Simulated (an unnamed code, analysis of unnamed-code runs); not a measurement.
# Charge state −2 of Cu_La in LaNbO4 (C2/c)

One charge state (−2) of a substitutional impurity in LaNbO4 (C2/c), run in a cell of 144 host atoms with 1 La taken out and 1 Cu put in.

Method: plane-wave PAW DFT, LDA+U (3 eV); relaxation and single points of a defect supercell at fixed charge in a uniform background, in the unnamed code.

## Step 1: Set-up

The cell holds 144 atoms: 23 La, 24 Nb, 96 O and 1 Cu. Cell: a = 13.348 Å, b = 13.348 Å, c = 15.303 Å, α = 110.1°, β = 110.1°, γ = 115.1°. It derives from LaNbO4 (space group C2/c). Nearest the centre at fractional (0.816, 0.684, 0.583): Cu121 at 0.00 Å, O94 at 2.40 Å, O57 at 2.40 Å, O137 at 2.45 Å, O126 at 2.45 Å, O132 at 2.46 Å, O143 at 2.46 Å, O127 at 2.54 Å. The cell carries charge −2.

The host's dielectric constants go in as inputs: principal values (4.81, 4.83, 5.39) for the electrons alone, principal values (15.08, 15.91, 33.39) with the ions, computed on the host (DFPT, PBEsol, on the LDA cell), and a cell off the functional's own equilibrium shifts the ionic part.

The cell's shortest repeat is 12.6 Å.

## Step 2: Relaxing the atoms, LDA+U (3 eV)

Random displacements of about 0.05 Å break the site symmetry at the start, so that the relaxation can reach a distorted minimum if there is one. Forces are taken at the zone centre alone. The cell holds 2 electrons more than the neutral one, with a uniform background that keeps it neutral on the whole.

Contents of qm2.relax_smeared/input.yaml:

```yaml
crystal:
  lattice:
    - [7.15764704, -11.26675316, 0.06930294]
    - [7.15764704, 11.26675316, 0.06930294]
    - [-9.8990578, 0.0, 11.67034777]
  atoms:
    - { symbol: La, position: [0.3157258, 0.1842742, 0.25] }
    - { symbol: La, position: [0.1842742, 0.3157258, 0.08333333] }
[... 5 atom lines left out ...]
    - { symbol: O, position: [0.36875515, 0.39923387, 0.26732857] }
[... 8 atom lines left out ...]
    - { symbol: O, position: [0.39923387, 0.36875515, 0.43399523] }
[... 12 atom lines left out ...]
    - { symbol: O, position: [0.13124485, 0.10076613, 0.73267143] }
    - { symbol: O, position: [0.10076613, 0.13124485, 0.8993381] }
[... 19 atom lines left out ...]
    - { symbol: Nb, position: [0.04906327, 0.95093673, 0.58333333] }
    - { symbol: Nb, position: [0.45093673, 0.54906327, 0.41666667] }
[... 2 atom lines left out ...]
    - { symbol: O, position: [0.10076613, 0.63124485, 0.56600477] }
[... 1 atom line left out ...]
    - { symbol: O, position: [0.02812907, 0.82257056, 0.61267139] }
    - { symbol: O, position: [0.17742944, 0.97187093, 0.55399528] }
    - { symbol: O, position: [0.47187093, 0.67742944, 0.38732861] }
[... 2 atom lines left out ...]
    - { symbol: La, position: [0.1842742, 0.8157258, 0.75] }
    - { symbol: Nb, position: [0.04906327, 0.95093673, 0.91666667] }
[... 2 atom lines left out ...]
    - { symbol: O, position: [0.13124485, 0.60076613, 0.73267143] }
[... 2 atom lines left out ...]
    - { symbol: O, position: [0.02812907, 0.82257056, 0.94600472] }
    - { symbol: O, position: [0.17742944, 0.97187093, 0.88732861] }
[... 4 atom lines left out ...]
    - { symbol: Nb, position: [0.54906327, 0.45093673, 0.25] }
[... 5 atom lines left out ...]
    - { symbol: O, position: [0.52812907, 0.32257056, 0.27933805] }
    - { symbol: O, position: [0.67742944, 0.47187093, 0.22066195] }
[... 3 atom lines left out ...]
    - { symbol: La, position: [0.6842742, 0.3157258, 0.41666667] }
    - { symbol: Nb, position: [0.54906327, 0.45093673, 0.58333333] }
[... 1 atom line left out ...]
    - { symbol: O, position: [0.89923387, 0.36875515, 0.43399523] }
[... 2 atom lines left out ...]
    - { symbol: O, position: [0.86875515, 0.39923387, 0.6006619] }
    - { symbol: O, position: [0.52812907, 0.32257056, 0.61267139] }
    - { symbol: O, position: [0.67742944, 0.47187093, 0.55399528] }
[... 5 atom lines left out ...]
    - { symbol: Nb, position: [0.95093673, 0.04906327, 0.75] }
[... 7 atom lines left out ...]
    - { symbol: O, position: [0.82257056, 0.02812907, 0.77933805] }
[... 6 atom lines left out ...]
    - { symbol: O, position: [0.60076613, 0.63124485, 0.23267143] }
[... 5 atom lines left out ...]
    - { symbol: Cu, position: [0.8157258, 0.6842742, 0.58333333] }
    - { symbol: La, position: [0.6842742, 0.8157258, 0.41666667] }
[... 1 atom line left out ...]
    - { symbol: Nb, position: [0.95093673, 0.54906327, 0.41666667] }
    - { symbol: O, position: [0.89923387, 0.86875515, 0.43399523] }
    - { symbol: O, position: [0.63124485, 0.60076613, 0.3993381] }
    - { symbol: O, position: [0.60076613, 0.63124485, 0.56600477] }
    - { symbol: O, position: [0.86875515, 0.89923387, 0.6006619] }
    - { symbol: O, position: [0.52812907, 0.82257056, 0.61267139] }
    - { symbol: O, position: [0.67742944, 0.97187093, 0.55399528] }
    - { symbol: O, position: [0.97187093, 0.67742944, 0.38732861] }
    - { symbol: O, position: [0.82257056, 0.52812907, 0.44600472] }
[... 1 atom line left out ...]
    - { symbol: La, position: [0.6842742, 0.8157258, 0.75] }
[... 1 atom line left out ...]
    - { symbol: Nb, position: [0.95093673, 0.54906327, 0.75] }
    - { symbol: O, position: [0.89923387, 0.86875515, 0.76732857] }
    - { symbol: O, position: [0.63124485, 0.60076613, 0.73267143] }
[... 1 atom line left out ...]
    - { symbol: O, position: [0.86875515, 0.89923387, 0.93399523] }
[... 2 atom lines left out ...]
    - { symbol: O, position: [0.97187093, 0.67742944, 0.72066195] }
    - { symbol: O, position: [0.82257056, 0.52812907, 0.77933805] }
  host:
    repeats: [2, 2, 3]
    atoms:
      - { symbol: La, position: [0.63145159, 0.36854841, 0.75] }
      - { symbol: La, position: [0.36854841, 0.63145159, 0.25] }
      # ... 10 more atoms of the perfect host
total_charge: -2
basis:
  ecutwfc: 420
  xc_grid: 2
hamiltonian:
  xc: lda
  hubbard: { sites: [{ species: Cu, l: d, u_eff: 3.0 }] }
kpoints:
  mp_grid: { grid: [1, 1, 1] }
scf:
  occupations: { method: fermi_dirac, width: 0.01 }
  max_iter: 60
output:
  forces: true
  charged_corrections:
    epsilon: [[5.2, 0.0, -0.27], [0.0, 4.83, 0.0], [-0.27, 0.0, 5.0]]
    static_epsilon: [[26.35, 0.0, -8.57], [0.0, 15.08, 0.0], [-8.57, 0.0, 22.95]]
    defect_position: [0.815726, 0.684274, 0.583333]
relax:
  f_tol: 0.01
  max_steps: 80
  random_displacement: { amplitude: 0.05, seed: 7 }
checkpoint:
  write: "../qm2.relax_smeared.run"
  compress: false
  write_wavefunctions: true
  write_every: 100000
```

Launch:

```bash
> dft run input.yaml --threads 4 --pin off --max-ram 15073MiB --backend cpu --events-out ev --progress --plain --runs-dir out
```

Numbers of over 12 decimals in the logs are rounded to 6 here.

The program printed:

```text
[... repeated set-up lines and file paths are left out, and long positions are rounded to six places ...]
La: projections on atomic orbitals take those of the free atom [Kr 4d10] 4f0 5s2 5p6 5d1 6s2, of charge +0.00 (hamiltonian.pseudopotentials.projection_atoms); the dataset's partial waves leave at most 1.9e-5 of an orbital's norm unspanned inside its sphere
Nb: projections on atomic orbitals take those of the free atom [Ar 3d10] 4s2 4p6 4d4 5s1, of charge +0.00 (hamiltonian.pseudopotentials.projection_atoms); the dataset's partial waves leave at most 4.9e-6 of an orbital's norm unspanned inside its sphere
O: projections on atomic orbitals take those of the free atom [He] 2s2 2p4, of charge +0.00 (hamiltonian.pseudopotentials.projection_atoms); the dataset's partial waves leave at most 1.9e-8 of an orbital's norm unspanned inside its sphere
Cu: projections on atomic orbitals take those of the free atom [Ne] 3s2 3p6 3d10 4s1, of charge +0.00 (hamiltonian.pseudopotentials.projection_atoms); the dataset's partial waves leave at most 2.0e-6 of an orbital's norm unspanned inside its sphere
Engine: dft, aarch64-unknown-linux-gnu
Pseudopotentials: kind: paw
Pseudopotential: La, paw, valence charge 11, recommended cutoff 420 eV (normal), La.paw
Pseudopotential: Nb, paw, valence charge 13, recommended cutoff 420 eV (normal), Nb.paw
Pseudopotential: O, paw, valence charge 6, recommended cutoff 420 eV (normal), O.paw
Pseudopotential: Cu, paw, valence charge 19, recommended cutoff 420 eV (normal), Cu.paw
Functional definition: SPW92
  exchange = slater_x
  correlation = pw_c
Crystal: 144 atoms, lattice volume = 1897.733 Å³
Basis set: ecut = 420 eV, 37073 PW (Γ), exchange–correlation on 180×180×216 points (8 copies of the dense FFT grid, shifted against one another)
Bands: 725, of which v1, the nominal top of the filled ones, is band 581 counted from 1 (580 counted from 0)
Symmetry: 1 space group operations
k-points: 1
Non-local potential: La, projectors of the file, l = 0: 3, l = 1: 2, l = 2: 2, l = 3: 3
Non-local potential: Nb, projectors of the file, l = 0: 3, l = 1: 2, l = 2: 2, l = 3: 1
Non-local potential: O, projectors of the file, l = 0: 2, l = 1: 2, l = 2: 1
Non-local potential: Cu, projectors of the file, l = 0: 3, l = 1: 2, l = 2: 3, l = 3: 1
PAW form: soft (Blöchl's): semilocal exchange-correlation on the pseudo side does not see the compensation charge
PAW frozen core: La, regenerated for the run's functional, and the local potential with it (the file was generated under x = pbe(κ = 0.804, μ = 0.219515), c = pbe(β = 0.066725))
PAW frozen core: Nb, regenerated for the run's functional, and the local potential with it (the file was generated under x = pbe(κ = 0.804, μ = 0.219515), c = pbe(β = 0.066725))
PAW frozen core: O, regenerated for the run's functional, and the local potential with it (the file was generated under x = pbe(κ = 0.804, μ = 0.219515), c = pbe(β = 0.066725))
PAW frozen core: Cu, regenerated for the run's functional, and the local potential with it (the file was generated under x = pbe(κ = 0.804, μ = 0.219515), c = pbe(β = 0.066725))
PAW one-centre angular grid: La, 590 points (default); XC on 64 Gauss nodes
PAW one-centre angular grid: Nb, 590 points (default); XC on 64 Gauss nodes
PAW one-centre angular grid: O, 110 points (default); XC on 64 Gauss nodes
PAW one-centre angular grid: Cu, 590 points (default); XC on 64 Gauss nodes
Initial density: superposition of atomic densities (chi_scale 0.1, normalization cell, long waves of neutral atoms scaled as one to the charged cell's electrons under a Hubbard term (reshape's long-wave potential 0.22 eV rms, cloud 2.73 Å wide))
Initial wavefunctions: pseudopotential atomic-orbital guess
Functional: x = slater, c = lda
SCF iter   1: F=—  HF=-306476.371699 eV  |F-HF|=—  |Δ(HF+E_count)|=         —  Δρ=7.45e-2  dr2=2.31e2  ethr=3.10e-3  ⟨swp⟩=4.0  Hψ=2411  notcnv=0
preconditioner: auto → Resta (q_TF=auto, 2.514 Å⁻¹)  ε∞=7.9  [insulator: Δε(μ)=1.687 eV  Ē_g=9.805 eV  σ=0.010 eV  W_gap=1.00  n_scr=508 (ndim 8)  ℏωp=25.8 eV  f_vac=0.000  D(μ)=0.00/eV (n_scr^D=0)  ε∞_Penn≈7.9]
SCF iter   2: F=—  HF=-306428.206275 eV  |F-HF|=—  |Δ(HF+E_count)|=    4.82e1  Δρ=3.68e-2  dr2=3.39e1  ethr=3.10e-3  ⟨swp⟩=6.0  Hψ=1498  notcnv=0  defer=124
SCF iter   3: F=—  HF=-306421.091745 eV  |F-HF|=—  |Δ(HF+E_count)|=    7.11e0  Δρ=1.72e-2  dr2=5.51e0  ethr=2.91e-3  ⟨swp⟩=5.0  Hψ=1445  notcnv=0  defer=134
SCF iter   4: F=—  HF=-306421.053336 eV  |F-HF|=—  |Δ(HF+E_count)|=   3.84e-2  Δρ=1.22e-1  dr2=3.22e2  ethr=4.74e-4  ⟨swp⟩=6.0  Hψ=1461  notcnv=0  defer=134  recentre
SCF iter   5: F=—  HF=-306419.772435 eV  |F-HF|=—  |Δ(HF+E_count)|=    1.28e0  Δρ=9.32e-3  dr2=1.77e0  ethr=4.74e-4  ⟨swp⟩=9.0  Hψ=1503  notcnv=0  defer=125
SCF iter   6: F=—  HF=-306419.478309 eV  |F-HF|=—  |Δ(HF+E_count)|=   2.94e-1  Δρ=6.59e-3  dr2=9.12e-1  ethr=1.52e-4  ⟨swp⟩=2.0  Hψ=1425  notcnv=0  defer=134
SCF iter   7: F=—  HF=-306419.497261 eV  |F-HF|=—  |Δ(HF+E_count)|=   1.90e-2  Δρ=6.24e-3  dr2=8.18e-1  ethr=7.85e-5  ⟨swp⟩=2.0  Hψ=844  notcnv=0  defer=134
SCF iter   8: F=—  HF=-306419.458510 eV  |F-HF|=—  |Δ(HF+E_count)|=   3.88e-2  Δρ=5.11e-3  dr2=6.16e-1  ethr=7.04e-5  ⟨swp⟩=2.0  Hψ=606  notcnv=0  defer=134
SCF iter   9: F=—  HF=-306419.436261 eV  |F-HF|=—  |Δ(HF+E_count)|=   2.22e-2  Δρ=4.66e-3  dr2=5.22e-1  ethr=5.30e-5  ⟨swp⟩=1.0  Hψ=591  notcnv=0  defer=134
SCF iter  10: F=—  HF=-306419.420401 eV  |F-HF|=—  |Δ(HF+E_count)|=   1.59e-2  Δρ=4.32e-3  dr2=4.53e-1  ethr=4.49e-5  ⟨swp⟩=1.0  Hψ=834  notcnv=0  defer=134
SCF iter  11: F=—  HF=-306419.384636 eV  |F-HF|=—  |Δ(HF+E_count)|=   3.58e-2  Δρ=3.44e-3  dr2=3.03e-1  ethr=3.90e-5  ⟨swp⟩=2.0  Hψ=596  notcnv=0  defer=134
SCF iter  12: F=—  HF=-306419.342198 eV  |F-HF|=—  |Δ(HF+E_count)|=   4.24e-2  Δρ=1.63e-3  dr2=1.04e-1  ethr=2.61e-5  ⟨swp⟩=3.0  Hψ=1426  notcnv=0  defer=134
SCF iter  13: F=—  HF=-306419.317854 eV  |F-HF|=—  |Δ(HF+E_count)|=   2.43e-2  Δρ=7.04e-4  dr2=7.45e-3  ethr=8.99e-6  ⟨swp⟩=5.0  Hψ=876  notcnv=0  defer=134
SCF iter  14: F=—  HF=-306419.317586 eV  |F-HF|=—  |Δ(HF+E_count)|=   2.68e-4  Δρ=3.53e-4  dr2=4.01e-3  ethr=6.42e-7  ⟨swp⟩=3.0  Hψ=1420  notcnv=0  defer=134
SCF iter  15: F=—  HF=-306419.317135 eV  |F-HF|=—  |Δ(HF+E_count)|=   4.51e-4  Δρ=1.96e-4  dr2=1.02e-3  ethr=3.45e-7  ⟨swp⟩=3.0  Hψ=1177  notcnv=0  defer=134
SCF iter  16: F=—  HF=-306419.317567 eV  |F-HF|=—  |Δ(HF+E_count)|=   4.32e-4  Δρ=7.35e-5  dr2=1.27e-4  ethr=8.82e-8  ⟨swp⟩=3.0  Hψ=963  notcnv=0  defer=134
[...]
relax step   1: F+E_penalty+E_count = -306419.31754984 eV  Δ(F+E_penalty+E_count) = +0.000e0 eV  max|allowed force component| = 3.926e0 eV/Å  Δτ_max = 0.0000 Å  (19 SCF iters, dr2 threshold 2.50e-6 eV, accepted)
[... the SCF cycles and remarks between the steps are left out from here to the last step ...]
relax step   2: F+E_penalty+E_count = -306422.15047976 eV  Δ(F+E_penalty+E_count) = -2.833e0 eV  max|allowed force component| = 1.511e0 eV/Å  Δτ_max = 0.1949 Å  (8 SCF iters, dr2 threshold 1.00e-4 eV, accepted)
relax step   3: F+E_penalty+E_count = -306422.99995126 eV  Δ(F+E_penalty+E_count) = -8.495e-1 eV  max|allowed force component| = 5.098e-1 eV/Å  Δτ_max = 0.0675 Å  (7 SCF iters, dr2 threshold 1.00e-4 eV, accepted)
relax step   4: F+E_penalty+E_count = -306423.18166687 eV  Δ(F+E_penalty+E_count) = -1.817e-1 eV  max|allowed force component| = 4.603e-1 eV/Å  Δτ_max = 0.0344 Å  (6 SCF iters, dr2 threshold 2.96e-5 eV, accepted)
relax step   5: F+E_penalty+E_count = -306423.32188909 eV  Δ(F+E_penalty+E_count) = -1.402e-1 eV  max|allowed force component| = 3.798e-1 eV/Å  Δτ_max = 0.1260 Å  (6 SCF iters, dr2 threshold 2.41e-5 eV, accepted)
relax step   6: F+E_penalty+E_count = -306423.42328132 eV  Δ(F+E_penalty+E_count) = -1.014e-1 eV  max|allowed force component| = 3.628e-1 eV/Å  Δτ_max = 0.1945 Å  (6 SCF iters, dr2 threshold 9.82e-5 eV, accepted)
relax step   7: F+E_penalty+E_count = -306423.50971104 eV  Δ(F+E_penalty+E_count) = -8.643e-2 eV  max|allowed force component| = 1.936e-1 eV/Å  Δτ_max = 0.1951 Å  (6 SCF iters, dr2 threshold 8.96e-5 eV, accepted)
relax step   8: F+E_penalty+E_count = -306423.56430841 eV  Δ(F+E_penalty+E_count) = -5.460e-2 eV  max|allowed force component| = 1.559e-1 eV/Å  Δτ_max = 0.1951 Å  (7 SCF iters, dr2 threshold 1.07e-5 eV, accepted)
relax step   9: F+E_penalty+E_count = -306423.57088157 eV  Δ(F+E_penalty+E_count) = -6.573e-3 eV  max|allowed force component| = 1.245e-1 eV/Å  Δτ_max = 0.0738 Å  (8 SCF iters, dr2 threshold 6.92e-6 eV, accepted)
relax step  10: F+E_penalty+E_count = -306423.57802497 eV  Δ(F+E_penalty+E_count) = -7.143e-3 eV  max|allowed force component| = 1.528e-2 eV/Å  Δτ_max = 0.0242 Å  (6 SCF iters, dr2 threshold 9.88e-6 eV, accepted)
relax step  11: F+E_penalty+E_count = -306423.57802695 eV  Δ(F+E_penalty+E_count) = -1.976e-6 eV  max|allowed force component| = 1.525e-2 eV/Å  Δτ_max = 0.0000 Å  (5 SCF iters, accepted)
relax step  12: F+E_penalty+E_count = -306423.57811122 eV  Δ(F+E_penalty+E_count) = -8.428e-5 eV  max|allowed force component| = 2.075e-2 eV/Å  Δτ_max = 0.0065 Å  (7 SCF iters, accepted)
relax step  13: F+E_penalty+E_count = -306423.57835170 eV  Δ(F+E_penalty+E_count) = -2.405e-4 eV  max|allowed force component| = 4.562e-3 eV/Å  Δτ_max = 0.0017 Å  (6 SCF iters, dr2 threshold 4.29e-7 eV, accepted)
iter 1 solved again at ethr=5.37e-12 eV; its pass at ethr=3.10e-3 eV (dr2=6.24e-8 eV) is discarded
SCF iter   1: F=—  HF=-306423.578352 eV  |F-HF|=—  |Δ(HF+E_count)|=         —  Δρ=1.71e-6  dr2=6.25e-8  ethr=5.37e-12  ⟨swp⟩=2.0  Hψ=2013  notcnv=0  defer=140
SCF iter   2: F=-306423.578352 eV  HF=-306423.578352 eV  |F-HF|=9.43e-9  |Δ(HF+E_count)|=   5.12e-9  Δρ=1.01e-6  dr2=2.71e-8  ethr=5.37e-12  ⟨swp⟩=3.0  Hψ=1891  notcnv=0
SCF 14 converged in 2 iterations: F = -306423.578352 eV  dr2 = 2.71e-8
relax step  14: F+E_penalty+E_count = -306423.57835171 eV  Δ(F+E_penalty+E_count) = -9.255e-9 eV  max|allowed force component| = 4.563e-3 eV/Å  Δτ_max = 0.0000 Å  (2 SCF iters, accepted)
NSCF: frozen V_eff on 1 k-points
the band table was solved once a step of the walk had ended and its energy, with any forces and stress, was formed, with the checks that follow a solve (2224 applications of the Hamiltonian). They found nothing against the state; [...]
SCF converged after 2 iterations
Free energy (F): -306423.578352 eV
Harris-Foulkes:  -306423.578352 eV  (|F-HF|=9.43e-9)
Internal energy: -306423.578352 eV  (E = F + TS)
E sigma→0 (E₀):  -306423.578352 eV
Fermi energy:    11.881438 eV
--- Per-component energies (eV) ---
  E_band       = -4289.292807
  E_kinetic    = 31055.957564
  E_local      = -70026.649494  (includes V_loc(G=0)·N_el)
  E_nonlocal   = 10397.458182
  E_hartree    = 25078.275483
  E_xc         = -14483.119639
  E_vxc        = -17642.973080  (∫ρ·V_xc dr)
  E_hubbard    = 0.268016  (on-site DFT+U / exact-exchange correction)
  E_vhub       = -14.189172  (the Hubbard potential's part of the band-sum identity)
  E_paw        = -207499.636578  (= ΣΔE_a)
  E_vpaw       = -8215.692149  (= ΣTr[D̂ρ^β])
  E_aug_tail   = 0.241397  (compensation charges beyond the density's cutoff)
  E_ewald      = -80973.766545
  E_core_change = 27.393263  (= ΣΔE_core)
  E_smearing   = -0.000000  (= −TS)
  E_closure    = 0.000000  (closes the sum)
  E_deformation_potential = -39.004770  (in the stress; not in F)
  Σ components = -306423.578352   (vs F -306423.578352, Δ=0.00e0)
--- Forces (eV/Å), atoms counted from 1 ---
  atom   1  La     0.00008931     0.00135107    -0.00139569
  atom   2  La    -0.00177393     0.00099022    -0.00105087
  [... 54 atoms left out ...]
  atom  57  O     -0.00077642    -0.00077714    -0.00008198
  [... 29 atoms left out ...]
  atom  87  Nb     0.00006208     0.00040509     0.00251514
  [... 6 atoms left out ...]
  atom  94  O     -0.00069828     0.00010635    -0.00084418
  [... 26 atoms left out ...]
  atom 121  Cu    -0.00004865     0.00121642     0.00022243
  [... 4 atoms left out ...]
  atom 126  O      0.00100865     0.00013771    -0.00043269
  atom 127  O     -0.00011347    -0.00075616    -0.00023988
  atom 128  O      0.00105446    -0.00128265    -0.00239099
  [... 3 atoms left out ...]
  atom 132  O      0.00043714    -0.00115989    -0.00130494
  [... 4 atoms left out ...]
  atom 137  O      0.00030522     0.00057811     0.00069568
  [... 5 atoms left out ...]
  atom 143  O      0.00004467    -0.00040587     0.00115590
  [... 1 atom left out ...]
  max |Σ_I F_I| component: 1.49e-5 eV/Å
--- Charged-cell corrections in eV (Makov–Payne, q = -2.000 e, ε = [[26.350, 0.000, -8.570], [0.000, 15.080, 0.000], [-8.570, 0.000, 22.950]]) ---
  F (periodic)     = -306423.578352  (uncorrected; the corrections below are reported, never added to it)
  E_corr1          = +0.332619  (monopole, q²α_M/2ε̄L, of the cell on which ε is isotropic)
  F Makov-Payne    = -306423.245732  (F + E_corr1; no measured alignment; for a localised charge, not one spread in a band: unchecked)
  no potential alignment in this run, which stands beside a crystal: run the host's input off dft write-host-input, and read the two finished runs by dft place-levels (neither reads a slab, a wire or a sheet, whose cell leaves a vacuum)
--- Band table (eV) ---
  k-point 0: bands = ["-97.7403", "-55.6821", "-55.5900", "-55.5792", [... 717 left out ...] "14.8246", "14.8292", "14.8309", "14.8358"]
Occupation matrices written to <dir>
--- Relaxed structure (14 steps of the walk, 14 accepted, 0 SCFs on fresh bases) ---
  F+E_penalty+E_count = -306423.57835171 eV   max|allowed force component| = 4.563e-3 eV/Å
  atoms:
    - { symbol: La, position: [0.313618, 0.183020, 0.248987] }
    - { symbol: La, position: [0.184550, 0.315784, 0.083452] }
    [... 54 atoms left out ...]
    - { symbol: O, position: [0.017619, 0.814458, 0.610297] }
    [... 29 atoms left out ...]
    - { symbol: Nb, position: [0.556287, 0.457605, 0.582040] }
    [... 6 atoms left out ...]
    - { symbol: O, position: [0.685909, 0.482738, 0.556617] }
    [... 26 atoms left out ...]
    - { symbol: Cu, position: [0.851327, 0.649018, 0.583452] }
    [... 4 atoms left out ...]
    - { symbol: O, position: [0.618824, 0.594760, 0.395012] }
    - { symbol: O, position: [0.583984, 0.622906, 0.563654] }
    - { symbol: O, position: [0.877413, 0.916331, 0.603242] }
    [... 3 atoms left out ...]
    - { symbol: O, position: [0.819137, 0.523955, 0.438507] }
    [... 4 atoms left out ...]
    - { symbol: O, position: [0.905539, 0.881474, 0.771886] }
    [... 5 atoms left out ...]
    - { symbol: O, position: [0.976369, 0.681179, 0.728391] }
    [... 1 atom left out ...]
```

It took 13 min on 4 threads of Arm Neoverse V1, shared host; peak memory 4.3 GiB.

(Continued in part 2 of 2.)

[Logs are printed without paths, hosts, clocks, repeated set-up lines and the standing remarks that a program may print on its own settings, such as how far it seeks lower states.]

[Hosts, paths, dates, database ids (printed as entryN), source tags and the programs' standing remarks are cut or masked in the printed files.]

[A defect's name tells the site on which it was built; relaxed atoms can leave that site.]

[For some hosts the program warned that the k-mesh of the response run may be too coarse for force constants and the static dielectric constant; such warnings are not shown here.]
